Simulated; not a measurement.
# Charge state −2 of V_Si in Si3N4 (P6_3/m)

Aim: the structure, spin and electronic states of V_Si in Si3N4 (P6_3/m) with charge −2. The model is a cell of 126 host atoms with 1 Si taken out.

Program: an electronic-structure code. Level of theory: plane-wave PAW DFT, PBEsol and r2SCAN; relaxation and single points of a defect supercell at fixed charge in a uniform background. Results are calculated unless marked as measured.

### 1. The starting structure

The cell holds 125 atoms: 53 Si and 72 N. Cell: a = 13.206 Å, b = 13.206 Å, c = 8.731 Å, α = 90.0°, β = 90.0°, γ = 120.0°. It derives from Si3N4 (space group P6_3/m). Nearest the centre at fractional (0.353, 0.473, 0.583): N61 at 1.73 Å, N112 at 1.74 Å, N70 at 1.74 Å, N66 at 1.74 Å, Si85 at 2.91 Å, Si2 at 2.91 Å, Si55 at 3.00 Å, Si51 at 3.00 Å. The cell carries charge −2.

The host's dielectric constants go in as inputs: (4.29, 4.29, 4.37) for the electrons alone, (8.29, 8.29, 8.25) with the ions, from a response run on this crystal (DFPT, PBEsol) at that run's own cell.

The cell's shortest repeat is 8.7 Å.

Spin is on, and the cell's moment is fixed at 2 μB.

### 2. Relaxation, PBEsol

Each atom starts 0.05 Å or so off its site in a random direction: a symmetric start keeps its symmetry, and would miss off-centre moves and Jahn–Teller distortions. Forces are taken at one point at (¼, ¼, ¼). The cell holds 2 electrons more than the neutral one, with a uniform background that keeps it neutral on the whole. The moment is locked at 2 μB to get this spin state; other moments, where tried, are runs of their own.

File qm2_M2.relax/input.yaml:

```yaml
crystal:
  lattice:
    - [11.43668588, 6.60297367, 0.0]
    - [-11.43668588, 6.60297367, 0.0]
    - [0.0, 0.0, 8.73076733]
  atoms:
    - { symbol: Si, position: [0.01950046, 0.80655545, 0.25] }
    - { symbol: Si, position: [0.3528338, 0.47322211, 0.25] }
    - { symbol: Si, position: [0.68616713, 0.13988878, 0.25] }
    - { symbol: Si, position: [0.21294502, 0.01950046, 0.08333333] }
    - { symbol: Si, position: [0.54627835, 0.68616713, 0.08333333] }
    - { symbol: Si, position: [0.87961168, 0.3528338, 0.08333333] }
    - { symbol: Si, position: [0.13988878, 0.45372165, 0.08333333] }
    - { symbol: Si, position: [0.47322211, 0.12038832, 0.08333333] }
    - { symbol: Si, position: [0.80655545, 0.78705498, 0.08333333] }
    - { symbol: Si, position: [0.19344455, 0.21294502, 0.25] }
    - { symbol: Si, position: [0.52677789, 0.87961168, 0.25] }
    - { symbol: Si, position: [0.86011122, 0.54627835, 0.25] }
    - { symbol: Si, position: [0.12038832, 0.6471662, 0.25] }
    - { symbol: Si, position: [0.45372165, 0.31383287, 0.25] }
    - { symbol: Si, position: [0.78705498, 0.98049954, 0.25] }
    - { symbol: Si, position: [0.31383287, 0.86011122, 0.08333333] }
    - { symbol: Si, position: [0.6471662, 0.52677789, 0.08333333] }
    - { symbol: Si, position: [0.98049954, 0.19344455, 0.08333333] }
    - { symbol: "N", position: [0.0, 0.66666667, 0.25] }
    - { symbol: "N", position: [0.33333333, 0.33333333, 0.25] }
    - { symbol: "N", position: [0.66666667, 0.0, 0.25] }
    - { symbol: "N", position: [0.0, 0.33333333, 0.08333333] }
    - { symbol: "N", position: [0.33333333, 0.0, 0.08333333] }
    - { symbol: "N", position: [0.66666667, 0.66666667, 0.08333333] }
    - { symbol: "N", position: [0.21345843, 0.45653274, 0.25] }
    - { symbol: "N", position: [0.54679176, 0.12319941, 0.25] }
    - { symbol: "N", position: [0.8801251, 0.78986608, 0.25] }
    - { symbol: "N", position: [0.09025902, 0.8801251, 0.08333333] }
    - { symbol: "N", position: [0.42359235, 0.54679176, 0.08333333] }
    - { symbol: "N", position: [0.75692569, 0.21345843, 0.08333333] }
    - { symbol: "N", position: [0.12319941, 0.57640765, 0.08333333] }
    - { symbol: "N", position: [0.45653274, 0.24307431, 0.08333333] }
    - { symbol: "N", position: [0.78986608, 0.90974098, 0.08333333] }
    - { symbol: "N", position: [0.21013392, 0.09025902, 0.25] }
    - { symbol: "N", position: [0.54346726, 0.75692569, 0.25] }
    - { symbol: "N", position: [0.87680059, 0.42359235, 0.25] }
    - { symbol: "N", position: [0.1198749, 0.21013392, 0.08333333] }
    - { symbol: "N", position: [0.45320824, 0.87680059, 0.08333333] }
    - { symbol: "N", position: [0.78654157, 0.54346726, 0.08333333] }
    - { symbol: "N", position: [0.24307431, 0.78654157, 0.25] }
    - { symbol: "N", position: [0.57640765, 0.45320824, 0.25] }
    - { symbol: "N", position: [0.90974098, 0.1198749, 0.25] }
    - { symbol: Si, position: [0.01950046, 0.80655545, 0.58333333] }
    - { symbol: Si, position: [0.68616713, 0.13988878, 0.58333333] }
    - { symbol: Si, position: [0.21294502, 0.01950046, 0.41666667] }
    - { symbol: Si, position: [0.54627835, 0.68616713, 0.41666667] }
    - { symbol: Si, position: [0.87961168, 0.3528338, 0.41666667] }
    - { symbol: Si, position: [0.13988878, 0.45372165, 0.41666667] }
    - { symbol: Si, position: [0.47322211, 0.12038832, 0.41666667] }
    - { symbol: Si, position: [0.80655545, 0.78705498, 0.41666667] }
    - { symbol: Si, position: [0.19344455, 0.21294502, 0.58333333] }
    - { symbol: Si, position: [0.52677789, 0.87961168, 0.58333333] }
    - { symbol: Si, position: [0.86011122, 0.54627835, 0.58333333] }
    - { symbol: Si, position: [0.12038832, 0.6471662, 0.58333333] }
    - { symbol: Si, position: [0.45372165, 0.31383287, 0.58333333] }
    - { symbol: Si, position: [0.78705498, 0.98049954, 0.58333333] }
    - { symbol: Si, position: [0.31383287, 0.86011122, 0.41666667] }
    - { symbol: Si, position: [0.6471662, 0.52677789, 0.41666667] }
    - { symbol: Si, position: [0.98049954, 0.19344455, 0.41666667] }
    - { symbol: "N", position: [0.0, 0.66666667, 0.58333333] }
    - { symbol: "N", position: [0.33333333, 0.33333333, 0.58333333] }
    - { symbol: "N", position: [0.66666667, 0.0, 0.58333333] }
    - { symbol: "N", position: [0.0, 0.33333333, 0.41666667] }
    - { symbol: "N", position: [0.33333333, 0.0, 0.41666667] }
    - { symbol: "N", position: [0.66666667, 0.66666667, 0.41666667] }
    - { symbol: "N", position: [0.21345843, 0.45653274, 0.58333333] }
    - { symbol: "N", position: [0.54679176, 0.12319941, 0.58333333] }
    - { symbol: "N", position: [0.8801251, 0.78986608, 0.58333333] }
    - { symbol: "N", position: [0.09025902, 0.8801251, 0.41666667] }
    - { symbol: "N", position: [0.42359235, 0.54679176, 0.41666667] }
    - { symbol: "N", position: [0.75692569, 0.21345843, 0.41666667] }
    - { symbol: "N", position: [0.12319941, 0.57640765, 0.41666667] }
    - { symbol: "N", position: [0.45653274, 0.24307431, 0.41666667] }
    - { symbol: "N", position: [0.78986608, 0.90974098, 0.41666667] }
    - { symbol: "N", position: [0.21013392, 0.09025902, 0.58333333] }
    - { symbol: "N", position: [0.54346726, 0.75692569, 0.58333333] }
    - { symbol: "N", position: [0.87680059, 0.42359235, 0.58333333] }
    - { symbol: "N", position: [0.1198749, 0.21013392, 0.41666667] }
    - { symbol: "N", position: [0.45320824, 0.87680059, 0.41666667] }
    - { symbol: "N", position: [0.78654157, 0.54346726, 0.41666667] }
    - { symbol: "N", position: [0.24307431, 0.78654157, 0.58333333] }
    - { symbol: "N", position: [0.57640765, 0.45320824, 0.58333333] }
    - { symbol: "N", position: [0.90974098, 0.1198749, 0.58333333] }
    - { symbol: Si, position: [0.01950046, 0.80655545, 0.91666667] }
    - { symbol: Si, position: [0.3528338, 0.47322211, 0.91666667] }
    - { symbol: Si, position: [0.68616713, 0.13988878, 0.91666667] }
    - { symbol: Si, position: [0.21294502, 0.01950046, 0.75] }
    - { symbol: Si, position: [0.54627835, 0.68616713, 0.75] }
    - { symbol: Si, position: [0.87961168, 0.3528338, 0.75] }
    - { symbol: Si, position: [0.13988878, 0.45372165, 0.75] }
    - { symbol: Si, position: [0.47322211, 0.12038832, 0.75] }
    - { symbol: Si, position: [0.80655545, 0.78705498, 0.75] }
    - { symbol: Si, position: [0.19344455, 0.21294502, 0.91666667] }
    - { symbol: Si, position: [0.52677789, 0.87961168, 0.91666667] }
    - { symbol: Si, position: [0.86011122, 0.54627835, 0.91666667] }
    - { symbol: Si, position: [0.12038832, 0.6471662, 0.91666667] }
    - { symbol: Si, position: [0.45372165, 0.31383287, 0.91666667] }
    - { symbol: Si, position: [0.78705498, 0.98049954, 0.91666667] }
    - { symbol: Si, position: [0.31383287, 0.86011122, 0.75] }
    - { symbol: Si, position: [0.6471662, 0.52677789, 0.75] }
    - { symbol: Si, position: [0.98049954, 0.19344455, 0.75] }
    - { symbol: "N", position: [0.0, 0.66666667, 0.91666667] }
    - { symbol: "N", position: [0.33333333, 0.33333333, 0.91666667] }
    - { symbol: "N", position: [0.66666667, 0.0, 0.91666667] }
    - { symbol: "N", position: [0.0, 0.33333333, 0.75] }
    - { symbol: "N", position: [0.33333333, 0.0, 0.75] }
    - { symbol: "N", position: [0.66666667, 0.66666667, 0.75] }
    - { symbol: "N", position: [0.21345843, 0.45653274, 0.91666667] }
    - { symbol: "N", position: [0.54679176, 0.12319941, 0.91666667] }
    - { symbol: "N", position: [0.8801251, 0.78986608, 0.91666667] }
    - { symbol: "N", position: [0.09025902, 0.8801251, 0.75] }
    - { symbol: "N", position: [0.42359235, 0.54679176, 0.75] }
    - { symbol: "N", position: [0.75692569, 0.21345843, 0.75] }
    - { symbol: "N", position: [0.12319941, 0.57640765, 0.75] }
    - { symbol: "N", position: [0.45653274, 0.24307431, 0.75] }
    - { symbol: "N", position: [0.78986608, 0.90974098, 0.75] }
    - { symbol: "N", position: [0.21013392, 0.09025902, 0.91666667] }
    - { symbol: "N", position: [0.54346726, 0.75692569, 0.91666667] }
    - { symbol: "N", position: [0.87680059, 0.42359235, 0.91666667] }
    - { symbol: "N", position: [0.1198749, 0.21013392, 0.75] }
    - { symbol: "N", position: [0.45320824, 0.87680059, 0.75] }
    - { symbol: "N", position: [0.78654157, 0.54346726, 0.75] }
    - { symbol: "N", position: [0.24307431, 0.78654157, 0.91666667] }
    - { symbol: "N", position: [0.57640765, 0.45320824, 0.91666667] }
    - { symbol: "N", position: [0.90974098, 0.1198749, 0.91666667] }
  host:
    repeats: [1, 1, 3]
    atoms:
      - { symbol: Si, position: [0.01950046, 0.80655545, 0.75] }
      - { symbol: Si, position: [0.3528338, 0.47322211, 0.75] }
      # ... 40 more atoms of the perfect host
total_charge: -2
basis:
  ecutwfc: 420
  xc_grid: 2
hamiltonian:
  xc: pbesol
  pseudopotentials: { kind: paw, paw: { folder: soft_1 }, xc_functional: pbe }
kpoints:
  mp_grid: { grid: [1, 1, 1], shift: [0.25, 0.25, 0.25] }
magnetization:
  spin_polarized: true
  initial_magnetization: 2
  spin_locking: { lock_magnetization: hard }
scf:
  occupations: { method: fixed }
  max_iter: 100
output:
  forces: true
  charged_corrections:
    epsilon: [4.29, 4.29, 4.37]
    static_epsilon: [8.29, 8.29, 8.25]
    defect_position: [0.352834, 0.473222, 0.583333]
relax:
  f_tol: 0.02
  max_steps: 80
  random_displacement: { amplitude: 0.05, seed: 8737 }
checkpoint:
  write: "../qm2_M2.relax.run"
  compress: false
  write_wavefunctions: true
  write_every: 100000
```

The run is started by

```sh
dft run input.yaml --threads 4 --pin off --max-ram 15073MiB --backend cpu --events-out ev --progress --plain --runs-dir out
```

Numbers of over 12 decimals in the logs are rounded to 6 here.

Output:

```text
[... repeated set-up lines and file paths are left out, and long positions are rounded to six places ...]
Engine: dft, aarch64-unknown-linux-gnu
Pseudopotentials: kind: paw
Pseudopotential: Si, paw, valence charge 4, recommended cutoff 420 eV (normal), soft_1/Si.paw
Pseudopotential: N, paw, valence charge 5, recommended cutoff 420 eV (normal), soft_1/N.paw
Functional definition: PBEsol
  exchange = pbesol_x
  correlation = pbesol_c
Crystal: 125 atoms, lattice volume = 1318.628 Å³
Basis set: ecut = 420 eV, 25805 PW (Γ), exchange–correlation on 180×180×120 points (8 copies of the dense FFT grid, shifted against one another)
Bands: 413, of which v1, the nominal top of the filled ones, is band 287 counted from 1 (286 counted from 0)
Symmetry: 1 space group operations
k-points: 1
Non-local potential: Si, projectors of the file, l = 0: 2, l = 1: 2, l = 2: 1
Non-local potential: N, projectors of the file, l = 0: 2, l = 1: 2, l = 2: 1
PAW form: soft (Blöchl's): semilocal exchange-correlation on the pseudo side does not see the compensation charge
PAW frozen core: Si, regenerated for the run's functional, and the local potential with it (the file was generated under x = pbe(κ = 0.804, μ = 0.219515), c = pbe(β = 0.066725))
PAW frozen core: N, regenerated for the run's functional, and the local potential with it (the file was generated under x = pbe(κ = 0.804, μ = 0.219515), c = pbe(β = 0.066725))
PAW one-centre angular grid: Si, 110 points (default); XC on 64 Gauss nodes
PAW one-centre angular grid: N, 110 points (default); XC on 64 Gauss nodes
Initial density: superposition of atomic densities (chi_scale 0.1, normalization cell, long waves kept (reshape's long-wave potential 0.21 eV rms))
Starting moments: Σ|m| = 2 μB on 125 of 125 sites
Initial wavefunctions: pseudopotential atomic-orbital guess
Functional: x = pbesol(κ = 0.804, μ = 0.123457), c = pbesol(β = 0.046)
SCF iter   1: F=—  HF=-60397.353415 eV  |F-HF|=—  |Δ(HF+E_count)|=         —  Δρ=7.16e-2 (↑7.16e-2 ↓7.15e-2)  dr2=2.82e2  dr2_m=5.96e-1  M=2.000 μB ∫|m|=2.050 μB  β_m=0.30  ethr=3.10e-3  ⟨swp⟩=6.0  Hψ=3284  notcnv=0  defer=239
preconditioner: auto → Resta (q_TF=auto, 2.375 Å⁻¹)  ε∞=3.6  [insulator: Δε(μ)=0.133 eV  Ē_g=15.197 eV  n_scr=282 (ndim 8)  ℏωp=24.5 eV  f_vac=0.010  ε∞_Penn≈3.6]
spin=Collinear: Resta preconditioning applied to the charge; magnetization (m = ρ↑ − ρ↓) channel mixes plain (no charge-response kernel on spin).
SCF iter   2: F=—  HF=-60329.990844 eV  |F-HF|=—  |Δ(HF+E_count)|=    6.74e1  Δρ=3.79e-2 (↑3.70e-2 ↓3.79e-2)  dr2=7.37e1  dr2_m=4.00e-1  M=2.000 μB ∫|m|=2.043 μB  β_m=0.44  ethr=3.10e-3  ⟨swp⟩=3.0  Hψ=1428  notcnv=0  defer=244
SCF iter   3: F=—  HF=-60311.973893 eV  |F-HF|=—  |Δ(HF+E_count)|=    1.80e1  Δρ=2.60e-2 (↑1.50e-2 ↓2.60e-2)  dr2=2.33e1  dr2_m=9.48e-1  M=2.000 μB ∫|m|=2.166 μB  β_m=0.43  ethr=3.10e-3  ⟨swp⟩=3.5  Hψ=1179  notcnv=0  defer=247
SCF iter   4: F=—  HF=-60309.711467 eV  |F-HF|=—  |Δ(HF+E_count)|=    2.26e0  Δρ=1.74e-2 (↑1.03e-2 ↓1.74e-2)  dr2=9.35e0  dr2_m=5.23e-1  M=2.000 μB ∫|m|=2.122 μB  β_m=0.51  ethr=3.10e-3  ⟨swp⟩=2.5  Hψ=1284  notcnv=0  defer=245
SCF iter   5: F=—  HF=-60310.508783 eV  |F-HF|=—  |Δ(HF+E_count)|=   7.97e-1  Δρ=1.79e-2 (↑7.03e-3 ↓1.79e-2)  dr2=1.14e1  dr2_m=5.30e-1  M=2.000 μB ∫|m|=2.148 μB  β_m=0.40  ethr=1.63e-3  ⟨swp⟩=2.5  Hψ=1162  notcnv=0  defer=248
SCF iter   6: F=—  HF=-60309.291038 eV  |F-HF|=—  |Δ(HF+E_count)|=    1.22e0  Δρ=1.26e-2 (↑1.86e-3 ↓1.26e-2)  dr2=5.51e0  dr2_m=4.11e-1  M=2.000 μB ∫|m|=2.138 μB  β_m=0.39  ethr=1.63e-3  ⟨swp⟩=2.5  Hψ=1156  notcnv=0  defer=245
SCF iter   7: F=—  HF=-60309.118847 eV  |F-HF|=—  |Δ(HF+E_count)|=   1.72e-1  Δρ=7.39e-3 (↑1.40e-3 ↓7.39e-3)  dr2=1.37e0  dr2_m=1.43e-1  M=2.000 μB ∫|m|=2.103 μB  β_m=0.44  ethr=9.60e-4  ⟨swp⟩=2.0  Hψ=720  notcnv=0  defer=241
[...]
NSCF: frozen V_eff on 1 k-points
[...]
SCF converged after 3 iterations
Magnetization: 2.0000 μB (288.0000 up, 286.0000 down)
Absolute magnetization: 2.1252 μB (∫|ρ↑−ρ↓|, with the PAW one-centre terms)
Spin contamination: 0.0067 ħ² per cell (⟨S²⟩ above its minimum at these occupations)
Per-site moments (μB) at R_I (Å): [(2.5898546191907347e-5, 0.713306), (0.000802616, 0.680625), (7.814137589395189e-5, 0.712939), [... 122 left out ...]
Free energy (F): -60314.546617 eV
Harris-Foulkes:  -60314.546617 eV  (|F-HF|=1.86e-9)
Internal energy: -60314.546617 eV  (E = F + TS)
E sigma→0 (E₀):  -60314.546617 eV
Fermi energy:    8.389737 (↑ 8.098470, ↓ 8.389737) eV
--- Per-component energies (eV) ---
  E_band       = 404.113609
  E_kinetic    = 11924.539062
  E_local      = -18414.906720  (includes V_loc(G=0)·N_el)
  E_nonlocal   = 3661.088548
  E_hartree    = 6465.848878
  E_xc         = -7332.210805
  E_vxc        = -8101.654686  (∫ρ·V_xc dr)
  E_paw        = -35297.732867  (= ΣΔE_a)
  E_vpaw       = -1596.714991  (= ΣTr[D̂ρ^β])
  E_aug_tail   = 0.064448  (compensation charges beyond the density's cutoff)
  E_ewald      = -21324.932994
  E_core_change = 3.695832  (= ΣΔE_core)
  E_smearing   = -0.000000  (= −TS)
  E_closure    = 0.000000  (closes the sum)
  E_deformation_potential = -32.174864  (in the stress; not in F)
  Σ components = -60314.546617   (vs F -60314.546617, Δ=0.00e0)
--- Forces (eV/Å), atoms counted from 1 ---
  atom   1  Si     0.00080413    -0.00129231    -0.00024108
  atom   2  Si    -0.00757145    -0.00728478    -0.00007275
  [... 43 atoms left out ...]
  atom  46  Si    -0.00496533     0.00427244     0.00317628
  [... 4 atoms left out ...]
  atom  51  Si    -0.00146901    -0.00796095     0.00333166
  [... 3 atoms left out ...]
  atom  55  Si     0.00746414     0.00572402     0.00514561
  [... 5 atoms left out ...]
  atom  61  N     -0.00574663     0.00144949    -0.00423337
  [... 4 atoms left out ...]
  atom  66  N     -0.00200339     0.00337410    -0.00012202
  [... 3 atoms left out ...]
  atom  70  N      0.00990090    -0.00127738    -0.00693984
  [... 14 atoms left out ...]
  atom  85  Si    -0.00504232     0.00001808     0.00252814
  [... 2 atoms left out ...]
  atom  88  Si    -0.00262284    -0.00435857     0.00096441
  [... 23 atoms left out ...]
  atom 112  N      0.00699847     0.00554533    -0.00083584
  [... 13 atoms left out ...]
  max |Σ_I F_I| component: 2.88e-5 eV/Å
--- Charged-cell corrections in eV (Makov–Payne, q = -2.000 e, ε = [8.290, 8.290, 8.250]) ---
  F (periodic)     = -60314.546617  (uncorrected; the corrections below are reported, never added to it)
  E_corr1          = +0.873158  (monopole, q²α_M/2ε̄L, of the cell on which ε is isotropic)
  F Makov-Payne    = -60313.673459  (F + E_corr1; no measured alignment; for a localised charge, not one spread in a band: unchecked)
  no potential alignment in this run, which stands beside a crystal: run the host's input off dft write-host-input, and read the two finished runs by dft place-levels (neither reads a slab, a wire or a sheet, whose cell leaves a vacuum)
--- Band table (eV) ---
  k-point 0 ↑: bands = ["-10.1030", "-9.9800", "-9.7661", "-9.4648", [... 405 left out ...] "16.9678", "16.9975", "17.0424", "17.0471"]
  k-point 0 ↓: bands = ["-10.0987", "-9.9765", "-9.7546", "-9.4605", [... 405 left out ...] "16.9818", "17.0074", "17.0526", "17.0606"]
--- Relaxed structure (10 steps of the walk, 9 accepted, 0 SCFs on fresh bases) ---
  F+E_penalty+E_count = -60314.54661700 eV   max|allowed force component| = 1.065e-2 eV/Å
  atoms:
    - { symbol: Si, position: [0.019546, 0.806525, 0.249754] }
    - { symbol: Si, position: [0.352343, 0.473866, 0.256171] }
    [... 43 atoms left out ...]
    - { symbol: Si, position: [0.543752, 0.683592, 0.415994] }
    [... 4 atoms left out ...]
    - { symbol: Si, position: [0.195290, 0.216749, 0.584004] }
    [... 3 atoms left out ...]
    - { symbol: Si, position: [0.454409, 0.317064, 0.585512] }
    [... 5 atoms left out ...]
    - { symbol: N, position: [0.333538, 0.328014, 0.580290] }
    [... 4 atoms left out ...]
    - { symbol: N, position: [0.203970, 0.447664, 0.583102] }
    [... 3 atoms left out ...]
    - { symbol: N, position: [0.431483, 0.549069, 0.404711] }
    [... 14 atoms left out ...]
    - { symbol: Si, position: [0.352618, 0.473262, 0.911076] }
    [... 2 atoms left out ...]
    - { symbol: Si, position: [0.543227, 0.682235, 0.749407] }
    [... 23 atoms left out ...]
    - { symbol: N, position: [0.430704, 0.546974, 0.760426] }
    [... 13 atoms left out ...]
```

It took 13 min on 4 threads of Arm Neoverse V2, shared host; peak memory 5.5 GiB; 50 min of CPU time.

The steps of the relaxation:

```
step  energy less that of the first step (eV)  largest force component (eV/Å)
   1                                   0.0000                          4.4084
   2                                  -3.5501                          2.9223
   3                                  -5.2965                          0.9173
   4                                  -5.4583                          0.3360
   5                                  -5.4343                          0.3091
   6                                  -5.4823                          0.0801
   7                                  -5.4847                          0.0929
   8                                  -5.4856                          0.0536
   9                                  -5.4871                          0.0109
  10                                  -5.4871                          0.0106
```

Relaxation step 5 was tried and not accepted.

The atoms that moved most (Å, from the sites as typed, ahead of the random displacement, the mean shift of all atoms taken out):

| atom | dx | dy | dz | length |
| --- | --- | --- | --- | --- |
| N70 | 0.065 | 0.064 | -0.107 | 0.141 |
| N112 | 0.080 | 0.045 | 0.088 | 0.127 |
| N66 | -0.006 | -0.125 | -0.005 | 0.125 |
| N61 | 0.064 | -0.037 | -0.029 | 0.079 |
| N75 | -0.022 | -0.068 | -0.003 | 0.071 |
| N82 | 0.064 | 0.025 | 0.007 | 0.069 |
| N35 | 0.012 | 0.058 | -0.019 | 0.063 |
| Si2 | -0.012 | -0.002 | 0.051 | 0.053 |

The largest force component ends at 0.0106 eV/Å, within the tolerance of 0.02 eV/Å. The energy fell by 5.49 eV, counted from the randomly displaced start.

The atoms nearest to the centre after the run:

```csv
atom,distance (Å)
N61,1.804
N66,1.821
N112,1.843
N70,1.864
Si2,2.856
Si85,2.861
Si51,2.959
Si55,2.970
Si88,3.017
Si90,3.025
Si48,3.029
```

(Continued in part 2 of 2.)

[Logs are printed without paths, hosts, clocks, repeated set-up lines and the standing remarks that a program may print on its own settings, such as how far it seeks lower states.]

[Hosts, paths, dates, database ids (printed as entryN), source tags and the programs' standing remarks are cut or masked in the printed files.]

[A defect's name tells the site on which it was built; relaxed atoms can leave that site.]

[For some hosts the program warned that the k-mesh of the response run may be too coarse for force constants and the static dielectric constant; such warnings are not shown here.]
